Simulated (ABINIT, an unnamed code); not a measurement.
# Excitons of TaNbAg2O6 (P4/mmm): kernels and approximations, part 2 of 2

Aim: the absorption spectrum of TaNbAg2O6 (P4/mmm) with electron-hole interaction, and what each part of the kernel does.

ABINIT 10.8.3 and the unnamed code; LDA and many-body steps on it, plane waves. Known limits of the many-body steps: not at the basis limit; d shell near the gap, gap tends to lie low; no spin-orbit coupling; coarse k mesh; bindings not settled in the k mesh.

So far. Step 4 (Self-energy, 2×2×1 mesh, 113 bands, screening to 98 eV): The gap on the mesh goes from 1.35 eV to 2.40 eV, a correction of +1.05 eV. Step 5 (Excitons): The lowest state lies at 2.255 eV, 0.333 eV under the direct gap.

### 6. Triplet (no exchange term)

Level of this step: Bethe-Salpeter equation on LDA with a scissors shift, plane waves, norm-conserving pseudopotentials (ABINIT).

Contents of run.abi:

```
acell 3*1.0 Angstrom
rprim 
  4.008597000000 0.000000000000 0.000000000000
  0.000000000000 4.008597000000 0.000000000000
  0.000000000000 0.000000000000 8.022233000000
ntypat 4
znucl 73 41 47 8
natom 10
typat 1 2 3 3 4 4 4 4 4 4
xred 
  0.500000000000 0.500000000000 0.500000000000
  0.500000000000 0.500000000000 0.000000000000
  0.000000000000 0.000000000000 0.750000000000
  0.000000000000 0.000000000000 0.250000000000
  0.500000000000 0.000000000000 0.000000000000
  0.500000000000 0.000000000000 0.500000000000
  0.500000000000 0.500000000000 0.748523000000
  0.500000000000 0.500000000000 0.251477000000
  0.000000000000 0.500000000000 0.000000000000
  0.000000000000 0.500000000000 0.500000000000
pp_dirpath "pseudos"
pseudos "Ta.upf, Nb.upf, Ag.upf, O.upf"
ecut 39
ngkpt 2 2 1
nshiftk 1
shiftk 0 0 0
kptopt 1
chksymbreak 0
istwfk *1
occopt 1
irdwfk 1
optdriver 99
bs_calctype 1
mbpt_sciss 1.045 eV
bs_loband 30
nband 57
bs_exchange_term 0
bs_coulomb_term 11
bs_coupling 0
bs_algorithm 1
bs_freq_mesh 0 7 0.05 eV
zcut 0.15 eV
ecuteps 3.6
ecutwfn 19.5
inclvkb 2
irdscr 1
indata_prefix "in"
outdata_prefix "out"
tmpdata_prefix "tmp"
```

Run with:

```
> OMP_NUM_THREADS=1 mpirun -n 4 abinit run.abi > log
```

Numbers of over 12 decimals in the logs are rounded to 6 here.

What it wrote:

```text
.Version 10.8.3 of ABINIT. v10.8.2 released Aug 2026.

 Symmetries : space group P4/m m m (#123); Bravais tP (primitive tetrag.)
[... echo of the input left out ...]
== DATASET  1 ==================================================================
-   mpi_nproc: 4, omp_nthreads: 1 (-1 if OMP is not activated)

--- !DatasetInfo
iteration_state: {dtset: 1, }
dimensions: {natom: 10, nkpt: 3, mband: 57, nsppol: 1, nspinor: 1, nspden: 1, mpw: 3591, }
cutoff_energies: {ecut:  19.5, pawecutdg:  -1.0, }
electrons: {nelect:   1.00000000E+02, charge:   0.00000000E+00, occopt:   1.00000000E+00, tsmear:   1.00000000E-02, }

 Exciton: Calculation of dielectric properties by solving the Bethe-Salpeter equation
 in frequency domain and reciprocal space on a transitions basis set.
 Based on a program developed by L. Reining, V. Olevano, F. Sottile,
 S. Albrecht, and G. Onida. Incorporated in ABINIT by M. Giantomassi.

.Using double precision arithmetic ; gwpc =  8

[... cell and pseudopotentials left out ...]
--------------------------------------------------------------------------------

 ==== K-mesh for the wavefunctions ====
 Number of points in the irreducible wedge :     3
[... list of points left out ...]
 Together with 16 symmetry operations and time-reversal symmetry
 yields     4 points in the full Brillouin Zone.

 ==== Q-mesh for the screening function ====
 Number of points in the irreducible wedge :     3
[... list of points left out ...]
 Together with 16 symmetry operations and time-reversal symmetry
 yields     4 points in the full Brillouin Zone.

 vcoul_init : cutoff-mode = AUXILIARY_FUNCTION
 q-points for optical limit:   1
     1)      0.000010    0.000020    0.000030
 setmesh: FFT mesh size selected  =    24x   24x   45
[...]
average of density, n =  0.114852
 r_s =    1.2762
 omega_plasma =   32.6907 [eV]

. Writing resonant excitonic Hamiltonian on file out_BSR; file size=   0.00 [Gb].
 Direct diagonalization of the resonant excitonic Hamiltonian, Matrix size= 588
. Using LAPACK sequential version.
 Excitonic eigenvalues in eV up to n=   32
   2.22973   2.22973   2.26627   2.27843   2.29136   2.29189   2.30851   2.35633
   2.41703   2.44180   2.44476   2.44637   2.51301   2.52898   2.61327   2.61882
   2.63929   2.64455   2.68429   2.68430   2.87354   2.90515   2.91539   2.91549
   2.91601   2.92107   3.00088   3.01434   3.01435   3.14854   3.26810   3.32641

 First excitonic eigenvalue=    2.23 [eV]
 Last  excitonic eigenvalue=   11.27 [eV]

 GW  direct gap       2.59  0.00 [eV]
 EXC direct gap       2.23  0.00 [eV]
 EXC binding energy   0.36  0.00 [eV]

 Excitonic eigenvalues up to the GW energy gap [eV]
  1 (  2.23  0.00)
  2 (  2.23  0.00)
  3 (  2.27  0.00)
[...]
13 (  2.51  0.00)
 14 (  2.53  0.00)

 Macroscopic dielectric function:
 omega [eV] <KS_RPA_nlf>  <GW_RPA_nlf>  <BSE>
   0.0000  11.7150   0.0000   8.4203   0.0000   9.9892   0.0000
   0.0500  11.7207   0.0351   8.4219   0.0098   9.9921   0.0176
   0.1000  11.7378   0.0704   8.4268   0.0197  10.0008   0.0353
[...]
0.4000  12.0952   0.3080   8.5258   0.0814  10.1786   0.1478
   0.4500  12.2022   0.3557   8.5545   0.0924  10.2305   0.1685

 Writing KS-RPA macroscopic dielectric function without local fields to file: out_RPA_NLF_MDF
 Writing GW-RPA macroscopic dielectric function without local fields to file: out_GW_NLF_MDF
 Writing EXC Macroscopic dielectric function to file: out_EXC_MDF

== END DATASET(S) ==============================================================
================================================================================

 -outvars: echo values of variables after computation  --------
           etotal      0.0000000000E+00
            nband          57
             nkpt           3
          spgroup         123
 [... the other variables as echoed above ...]

 Calculation completed.
```

The lowest triplet lies at 2.230 eV; without spin-orbit coupling triplets are dark, so no spectrum is read.

### 7. Beyond Tamm-Dancoff

run.abi: that of step 6 with these lines changed.

```diff
@@ -36,5 +36,5 @@
 nband 57
-bs_exchange_term 0
+bs_exchange_term 1
 bs_coulomb_term 11
-bs_coupling 0
+bs_coupling 1
 bs_algorithm 1
```

What it wrote:

```text
.Version 10.8.3 of ABINIT. v10.8.2 released Aug 2026.

 Symmetries : space group P4/m m m (#123); Bravais tP (primitive tetrag.)
[... echo of the input left out ...]
== DATASET  1 ==================================================================
-   mpi_nproc: 4, omp_nthreads: 1 (-1 if OMP is not activated)

--- !DatasetInfo
iteration_state: {dtset: 1, }
dimensions: {natom: 10, nkpt: 3, mband: 57, nsppol: 1, nspinor: 1, nspden: 1, mpw: 3591, }
cutoff_energies: {ecut:  19.5, pawecutdg:  -1.0, }
electrons: {nelect:   1.00000000E+02, charge:   0.00000000E+00, occopt:   1.00000000E+00, tsmear:   1.00000000E-02, }

 Exciton: Calculation of dielectric properties by solving the Bethe-Salpeter equation
 in frequency domain and reciprocal space on a transitions basis set.
 Based on a program developed by L. Reining, V. Olevano, F. Sottile,
 S. Albrecht, and G. Onida. Incorporated in ABINIT by M. Giantomassi.

.Using double precision arithmetic ; gwpc =  8

[... cell and pseudopotentials left out ...]
--------------------------------------------------------------------------------

 ==== K-mesh for the wavefunctions ====
 Number of points in the irreducible wedge :     3
[... list of points left out ...]
 Together with 16 symmetry operations and time-reversal symmetry
 yields     4 points in the full Brillouin Zone.

 ==== Q-mesh for the screening function ====
 Number of points in the irreducible wedge :     3
[... list of points left out ...]
 Together with 16 symmetry operations and time-reversal symmetry
 yields     4 points in the full Brillouin Zone.

 vcoul_init : cutoff-mode = AUXILIARY_FUNCTION
 q-points for optical limit:   1
     1)      0.000010    0.000020    0.000030
 setmesh: FFT mesh size selected  =    24x   24x   45
[...]
q = (  0.000000  0.000000  2.412761) [r.l.u.]
 q = (  1.205623  0.000000  0.000000) [r.l.u.]
 q = (  0.000000  1.205623  0.000000) [r.l.u.]
 q = (  0.000000  0.000000  2.412761) [r.l.u.]
 Number of electrons calculated from density =   99.9113; Expected =  100.0000
 average of density, n =  0.114852
 r_s =    1.2762
 omega_plasma =   32.6907 [eV]

. Writing resonant excitonic Hamiltonian on file out_BSR; file size=   0.00 [Gb].
. Writing coupling excitonic Hamiltonian on file out_BSC; file size=   0.00 [Gb].
. Direct diagonalization of the full excitonic Hamiltonian, Matrix size= 1176
. Using LAPACK sequential version to solve FHv = ev with H positive definite.
 First excitonic eigenvalue:    2.26 [eV].
 Last  excitonic eigenvalue:   11.87 [eV].

 GW  direct gap       2.59  0.00 [eV]
 EXC direct gap       2.26  0.00 [eV]
 EXC binding energy   0.33  0.00 [eV]

 Excitonic eigenvalues up to the GW energy gap [eV]
589 (  2.26  0.00)
590 (  2.26  0.00)
591 (  2.27  0.00)
[...]
601 (  2.52  0.00)
602 (  2.53  0.00)

 Macroscopic dielectric function:
 omega [eV] <KS_RPA_nlf>  <GW_RPA_nlf>  <BSE>
   0.0000  11.7150   0.0000   8.4203   0.0000   9.4666  -0.0000
   0.0500  11.7207   0.0351   8.4219   0.0098   9.4691   0.0155
   0.1000  11.7378   0.0704   8.4268   0.0197   9.4767   0.0310
[...]
0.4000  12.0952   0.3080   8.5258   0.0814   9.6332   0.1297
   0.4500  12.2022   0.3557   8.5545   0.0924   9.6788   0.1478

 Writing KS-RPA macroscopic dielectric function without local fields to file: out_RPA_NLF_MDF
 Writing GW-RPA macroscopic dielectric function without local fields to file: out_GW_NLF_MDF
 Writing EXC Macroscopic dielectric function to file: out_EXC_MDF

== END DATASET(S) ==============================================================
================================================================================

 -outvars: echo values of variables after computation  --------
           etotal      0.0000000000E+00
            nband          57
             nkpt           3
          spgroup         123
 [... the other variables as echoed above ...]

 Calculation completed.
```

This step gave:

| Quantity | Value |
| --- | --- |
| direct gap of the transition levels | 2.588 eV |
| transitions in the window | 588 |
| lowest state | 2.26 eV |
| binding of the lowest state below the direct gap | 0.3277 eV |
| Coulomb term of one mesh cell | 0.3449 eV |

The binding is 0.95 times the screened Coulomb term of one mesh cell (0.34 eV), so it is not shown settled.

The lowest state lies at 2.260 eV, 0.328 eV under the direct gap.

The ε₂ has structure finer than the step of the table below, so its rows give means over 0.2 eV, whole bins alone (the curve runs from 0 to 6.95 eV). Peaks (eV: height): BSE 2.45: 28.6, 3.40: 23.6, 5.30: 6.87; no electron-hole interaction 2.80: 23.4, 4.10: 20.4, 5.75: 7.23; Kohn-Sham, no shift 1.75: 23.4, 3.05: 20.3, 4.70: 7.18.

Mean over the three Cartesian directions of q; broadening 0.15 eV; transition window only. Limits: finite bands, cutoff and mesh; d shell near the gap, gap tends to lie low; no spin-orbit coupling; coarse k mesh; exciton not shown settled in the k mesh. ε₂ against photon energy; means over each step:

```csv
photon energy (eV),BSE,no electron-hole interaction,"Kohn-Sham, no shift"
0.2,0.0628,0.0397,0.144
0.4,0.130,0.0816,0.310
0.6,0.208,0.128,0.530
0.8,0.303,0.182,0.868
1.0,0.428,0.248,1.49
1.2,0.605,0.334,2.95
1.4,0.881,0.451,7.76
1.6,1.36,0.624,17.1
1.8,2.36,0.902,19.6
2.0,5.13,1.41,8.81
2.2,13.7,2.57,7.57
2.4,24.8,6.20,9.64
2.6,18.7,15.0,16.3
2.8,9.47,21.1,18.2
3.0,10.4,10.5,19.0
3.2,13.3,7.37,14.4
3.4,21.3,8.91,7.74
3.6,13.3,14.9,4.54
3.8,12.2,18.2,2.67
4.0,6.67,18.6,2.63
4.2,4.13,16.7,3.63
4.4,2.32,8.63,5.16
4.6,1.92,5.24,6.22
4.8,2.62,2.93,5.90
5.0,3.88,2.56,2.65
5.2,5.51,3.32,1.46
5.4,6.09,4.87,1.07
5.6,3.45,5.95,0.929
5.8,1.96,6.50,0.876
6.0,1.15,3.19,1.10
6.2,0.813,1.64,1.43
6.4,0.722,1.14,1.71
6.6,0.756,0.958,1.77
6.8,1.00,0.886,1.93
```

### 8. Dielectric constant by perturbation theory

This step: unnamed code; DFT, LDA, linear response to an electric field, plane waves, PAW.

ε∞ sets how strongly the crystal screens. Perturbation theory gives it with local fields and without a sum over empty bands.

Contents of input.yaml:

```yaml
crystal:
  lattice:
    - [4.008597, 0.0, 0.0]
    - [0.0, 4.008597, 0.0]
    - [0.0, 0.0, 8.022233]
  atoms:
    - { symbol: Ta, position: [0.5, 0.5, 0.5] }
    - { symbol: Nb, position: [0.5, 0.5, 0.0] }
    - { symbol: Ag, position: [0.0, 0.0, 0.75] }
    - { symbol: Ag, position: [0.0, 0.0, 0.25] }
    - { symbol: O, position: [0.5, 0.0, 0.0] }
    - { symbol: O, position: [0.5, 0.0, 0.5] }
    - { symbol: O, position: [0.5, 0.5, 0.748523] }
    - { symbol: O, position: [0.5, 0.5, 0.251477] }
    - { symbol: O, position: [0.0, 0.5, 0.0] }
    - { symbol: O, position: [0.0, 0.5, 0.5] }
kpoints:
  mp_grid: { grid: [6, 6, 4] }
hamiltonian:
  xc: lda
scf:
  occupations: { method: fixed }
dielectric: {}
```

Run with:

```
> dft run input.yaml --threads 4 --pin off --max-ram 5529MiB --backend cpu --events-out ev --progress --plain --runs-dir out
```

What it wrote:

```text
Engine: dft, aarch64-unknown-linux-gnu
Pseudopotentials: kind: paw
Pseudopotential: Ta, paw, valence charge 13, recommended cutoff 420 eV (normal), Ta.paw
Pseudopotential: Nb, paw, valence charge 13, recommended cutoff 420 eV (normal), Nb.paw
Pseudopotential: Ag, paw, valence charge 19, recommended cutoff 420 eV (normal), Ag.paw
Pseudopotential: O, paw, valence charge 6, recommended cutoff 420 eV (normal), O.paw
[...]
site 6:
[...]
site 7:
[...]
site 8:
[...]
0.00000    0.00000   -1.74063
    site 9:
        -6.81920    0.00000    0.00000
         0.00000   -1.85393    0.00000
         0.00000    0.00000   -1.97154
  Z* charge neutrality: 7.091e-2 e pre-enforcement
  solved inside a basis spanned on kpoints, on 6×6×4 k-points, its susceptibility summed on 10×10×6: ε∞ is read to err by 3.6e-2, Z* by 7.9e-2 e (field_mesh: kpoints solves on kpoints); Z* is corrected for what the basis lacks
[key lines of the parts left out:]
SCF converged after 13 iterations
Free energy (F): -32376.435664 eV
Fermi energy:    9.896857 eV
```

Elapsed: 2.4 min, on 4 threads; peak memory 1.9 GiB; 9 min of CPU time.

The field response gives a mean ε∞ of 7.50, which the model screening below takes as its input.

### 9. Model screening

This step: ABINIT 10.8.3; Bethe-Salpeter equation on LDA with a scissors shift, plane waves, norm-conserving pseudopotentials.

run.abi: that of step 7 with these lines changed.

```diff
@@ -34,9 +34,9 @@
 mbpt_sciss 1.045 eV
-bs_loband 30
-nband 57
+bs_loband 24
+nband 61
 bs_exchange_term 1
-bs_coulomb_term 11
-bs_coupling 1
-bs_algorithm 1
-bs_freq_mesh 0 7 0.05 eV
+bs_coulomb_term 21
+bs_coupling 0
+bs_algorithm 2
+bs_freq_mesh 0 9 0.05 eV
 zcut 0.15 eV
@@ -45,3 +45,6 @@
 inclvkb 2
-irdscr 1
+mdf_epsinf 7.5
+irdden 1
+bs_haydock_niter 300
+bs_haydock_tol -0.02 0
 indata_prefix "in"
```

Run with:

```
> OMP_NUM_THREADS=1 mpirun -n 4 abinit run.abi > log
```

What it wrote:

```text
.Version 10.8.3 of ABINIT. v10.8.2 released Aug 2026.

 Symmetries : space group P4/m m m (#123); Bravais tP (primitive tetrag.)
[... echo of the input left out ...]
== DATASET  1 ==================================================================
-   mpi_nproc: 4, omp_nthreads: 1 (-1 if OMP is not activated)

--- !DatasetInfo
iteration_state: {dtset: 1, }
dimensions: {natom: 10, nkpt: 3, mband: 61, nsppol: 1, nspinor: 1, nspden: 1, mpw: 3591, }
cutoff_energies: {ecut:  19.5, pawecutdg:  -1.0, }
[...]
0.0500  14.0005   0.0358  10.3978   0.0103  12.7724   0.0219
   0.1000  14.0180   0.0720  10.4029   0.0207  12.7832   0.0440
[...]
0.4000  14.3832   0.3142  10.5069   0.0853  13.0052   0.1857
   0.4500  14.4924   0.3628  10.5370   0.0968  13.0703   0.2122

== END DATASET(S) ==============================================================
================================================================================

 -outvars: echo values of variables after computation  --------
           etotal      0.0000000000E+00
            nband          61
             nkpt           3
          spgroup         123
 [... the other variables as echoed above ...]

 Calculation completed.
```

This step gave:

```yaml
direct_gap_of_the_transition_levels: 2.588 eV
transitions_in_the_window: 1188
coulomb_term_of_one_mesh_cell: 0.6801 eV
```

### 10. The runs together

```csv
run,mesh,transitions,broadening (eV),direct gap (eV),lowest state (eV),binding (eV),mesh cell's term (eV),tallest peak (eV),height
excitons,2×2×1,1188,0.15,2.588,2.255,0.333,0.345,2.45,30.0
triplet (no exchange term),2×2×1,588,0.15,2.588,2.230,0.358,0.345,-,-
beyond Tamm-Dancoff,2×2×1,588,0.15,2.588,2.260,0.328,0.345,2.45,28.6
model screening,2×2×1,1188,0.15,2.588,-,-,0.680,2.20,26.5
```

### 11. Results

```
excitons                   : lowest state 2.255 eV (not settled in the k mesh)
triplet (no exchange term) : lowest state 2.230 eV (not settled in the k mesh)
beyond Tamm-Dancoff        : lowest state 2.260 eV (not settled in the k mesh)
model screening            : tallest peak 2.2 eV
```

What this shows: On the 2×2×1 mesh the lowest exciton lies at 2.255 eV, 0.333 eV below the direct gap; one cell of the mesh carries a screened Coulomb term of 0.34 eV by a cubic estimate, rough for this lattice, so this binding is not shown settled. The rigid shift leaves the direct gap −0.34 eV from the G0W0 value, so all exciton energies with it are off by about as much; bindings are little touched. Triplet (no exchange term), against «excitons (2×2×1)»: the lowest state moves by −0.025 eV (keys changed: bs_loband, nband, bs_exchange_term and bs_freq_mesh). Triplets are dark. Beyond Tamm-Dancoff, against «excitons (2×2×1)»: the lowest state stays within 0.01 eV (keys changed: bs_loband, nband, bs_coupling and bs_freq_mesh). Model screening, against «excitons (2×2×1)»: the tallest peak goes from 2.45 eV to 2.20 eV (keys changed: bs_coulomb_term, bs_algorithm, irdscr, mdf_epsinf, irdden, bs_haydock_niter and bs_haydock_tol). For «beyond Tamm-Dancoff» the program prints the energy to 0.01 eV alone, so further digits and smaller shifts mean nothing. A rigid shift treats all transitions alike. In the G0W0 table the openings from the upper filled bands to the empty bands at the same k run from +1.23 to +1.75 eV (median +1.52), where the shift is +1.04 eV, so peaks stand off by such differences. Lines within a few meV of each other can be one level split by numerical noise, or distinct levels. Screening is static and electronic alone, and only transitions inside the band window count. The 2×2×1 mesh is coarse for this cell, which bears on the long-range parts of exchange and screening. A d shell, filled or nearly so, lies near the gap. One-shot GW converges very slowly in bands there, not always from below, and on a semilocal start the gap tends to come out low; starts rich in exact exchange can overshoot instead. The many-body steps are scalar-relativistic: spin-orbit coupling is not in them.

[Paths, hosts, dates, memory and timing lines, banners, echoed tables and standing remarks are left out of the program output.]

[Logs are printed without paths, hosts, clocks, repeated set-up lines and the standing remarks that a program may print on its own settings, such as how far it seeks lower states.]

[Runs of the session that timed out or met a known fault of the program may be left out.]

[Hosts, paths, dates, database ids (printed as entryN), source tags and the programs' standing remarks are cut or masked in the printed files.]

[G0W0 gaps are taken among the corrected bands and points alone; a level outside them can change the order at an edge.]

[Where the unnamed code stands beside ABINIT at settings called matched, ABINIT's density can come from a denser mesh and the files from another edition; pairs whose starting gaps differed by over 0.03 eV were left out, so agreement reads better than it is.]
